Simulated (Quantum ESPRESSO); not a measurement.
Consider NdSb (P4/mmm).

```xyz
2
Lattice="3.8060 0.0000 0.0000 0.0000 3.8060 0.0000 0.0000 0.0000 3.1230" Properties=species:S:1:pos:R:3 pbc="T T T"
Nd    0.0000    0.0000    0.0000
Sb    1.9030    1.9030    1.5615
```

Absorber: atom 2, with 8 Nd at 3.11 Å and 2 Sb at 3.12 Å (10-fold, site symmetry 4/mmm). Method: Quantum ESPRESSO XSpectra, PBE, excited-electron core hole (neutral cell), 8-atom cell with 6.2 Å between holes, 5×5×5 k points, dipole transitions, Lorentzian half width 4.58 eV (not a setting of the program: the run's 0.4 eV curve was folded afterwards with a further Lorentzian), without spin-orbit coupling.

What does the Sb K edge look like?

Main maxima up to 30 eV above the zero (height): 7.3 eV (1.08). A K edge sees empty p states on the absorber. 

The Sb K spectrum (energy from the energy zero of the input (xe0, at the border of filled and empty states); intensity scaled to a mean of 1 over the first 20 eV; folded afterwards to Lorentzian half width 4.58 eV; the points at xe0, where the cut of filled states can leave a spike, are interpolated; polarised curves are means over the symmetry-equivalent atoms):

| E (eV) | isotropic | ε ⊥ c | ε ∥ c |
| --- | --- | --- | --- |
| -2.0 | 0.46 | 0.38 | 0.61 |
| -1.5 | 0.50 | 0.41 | 0.67 |
| -1.0 | 0.54 | 0.44 | 0.73 |
| -0.5 | 0.58 | 0.48 | 0.78 |
| 0.0 | 0.63 | 0.53 | 0.84 |
| 0.5 | 0.68 | 0.57 | 0.89 |
| 1.0 | 0.72 | 0.62 | 0.93 |
| 1.5 | 0.77 | 0.67 | 0.97 |
| 2.0 | 0.81 | 0.72 | 1.01 |
| 2.5 | 0.86 | 0.77 | 1.03 |
| 3.0 | 0.90 | 0.82 | 1.05 |
| 3.5 | 0.93 | 0.87 | 1.07 |
| 4.0 | 0.97 | 0.91 | 1.08 |
| 4.5 | 1.00 | 0.96 | 1.09 |
| 5.0 | 1.03 | 0.99 | 1.10 |
| 5.5 | 1.05 | 1.02 | 1.10 |
| 6.0 | 1.06 | 1.05 | 1.10 |
| 6.5 | 1.07 | 1.06 | 1.09 |
| 7.0 | 1.08 | 1.08 | 1.08 |
| 7.5 | 1.08 | 1.08 | 1.07 |
| 8.0 | 1.08 | 1.09 | 1.06 |
| 8.5 | 1.07 | 1.09 | 1.04 |
| 9.0 | 1.07 | 1.08 | 1.03 |
| 9.5 | 1.06 | 1.08 | 1.01 |
| 10.0 | 1.05 | 1.08 | 1.00 |
| 10.5 | 1.05 | 1.07 | 1.00 |
| 11.0 | 1.04 | 1.07 | 0.99 |
| 11.5 | 1.04 | 1.06 | 0.99 |
| 12.0 | 1.04 | 1.06 | 0.99 |
| 12.5 | 1.04 | 1.06 | 0.99 |
| 13.0 | 1.04 | 1.05 | 1.00 |
| 13.5 | 1.04 | 1.05 | 1.01 |
| 14.0 | 1.04 | 1.05 | 1.01 |
| 14.5 | 1.04 | 1.05 | 1.02 |
| 15.0 | 1.04 | 1.05 | 1.03 |
| 15.5 | 1.04 | 1.05 | 1.04 |
| 16.0 | 1.05 | 1.04 | 1.05 |
| 16.5 | 1.05 | 1.04 | 1.06 |
| 17.0 | 1.05 | 1.04 | 1.07 |
| 17.5 | 1.05 | 1.04 | 1.08 |
| 18.0 | 1.05 | 1.03 | 1.09 |
| 18.5 | 1.05 | 1.03 | 1.09 |
| 19.0 | 1.05 | 1.02 | 1.09 |
| 19.5 | 1.05 | 1.02 | 1.10 |
| 20.0 | 1.04 | 1.01 | 1.10 |
| 20.5 | 1.04 | 1.01 | 1.10 |
| 21.0 | 1.03 | 1.01 | 1.09 |
| 21.5 | 1.03 | 1.00 | 1.09 |
| 22.0 | 1.03 | 1.00 | 1.09 |
| 22.5 | 1.02 | 0.99 | 1.08 |
| 23.0 | 1.02 | 0.99 | 1.07 |
| 23.5 | 1.01 | 0.99 | 1.06 |
| 24.0 | 1.01 | 0.99 | 1.05 |
| 24.5 | 1.01 | 0.99 | 1.05 |
| 25.0 | 1.00 | 0.99 | 1.04 |
| 25.5 | 1.00 | 0.99 | 1.03 |
| 26.0 | 1.00 | 0.99 | 1.02 |
| 26.5 | 1.00 | 0.99 | 1.02 |
| 27.0 | 1.00 | 1.00 | 1.01 |
| 27.5 | 1.00 | 1.00 | 1.00 |
| 28.0 | 1.00 | 1.00 | 1.00 |
| 28.5 | 1.00 | 1.00 | 0.99 |
| 29.0 | 1.00 | 1.00 | 0.99 |
| 29.5 | 1.00 | 1.00 | 0.98 |
| 30.0 | 0.99 | 1.00 | 0.98 |
| 30.5 | 0.99 | 1.00 | 0.97 |
| 31.0 | 0.99 | 1.00 | 0.97 |
| 31.5 | 0.99 | 1.00 | 0.97 |
| 32.0 | 0.99 | 1.00 | 0.96 |

The run has no spin polarisation, although Nd can carry a moment. Lanthanide 4f electrons are frozen in the core. The holes are only 6.2 Å apart, so the shape is probably not converged with cell size; no larger cell was run here. Lifetime broadening is put in by hand, and intensities beyond about 20 eV depend on it and on the partial waves. The structure is a published determination, not relaxed.

What the underlying runs cost (PBE, NdSb, cutoff 40 Ry), all on 4 MPI ranks of AMD EPYC 9R14 (Zen 4), shared host:

| program | run | atoms | k-mesh | core hole | wall time |
| --- | --- | --- | --- | --- | --- |
| Quantum ESPRESSO's pw.x | SCF | 2 | 7×7×9 | – | 4.6 s |
| Quantum ESPRESSO's pw.x | SCF | 8 | 5×5×5 | XCH | 29 s |
| Quantum ESPRESSO's xspectra.x | absorption spectrum | 8 | 5×5×5 | XCH | 2.3 min |

Each time is that of one step. Some steps read the files of earlier runs, which need not all be listed here.

[Banner, clock and machine lines of the logs are left out without a mark of their own.]

[Logs are printed without paths, hosts, clocks, repeated set-up lines and the standing remarks that a program may print on its own settings, such as how far it seeks lower states.]

[Hosts, paths, dates, database ids (printed as entryN), source tags and the programs' standing remarks are cut or masked in the printed files.]

[Lists of maxima count a maximum above −3 eV only where it reaches 4 % of the highest in the window and stands out from its surroundings by 2 % of it (1.5 % where it reaches 55 %); shoulders and weaker maxima are passed over, and of the rest the first, up to two pre-edge ones and the few strongest are named.]

[This study's Quantum ESPRESSO runs used version 7.5.]
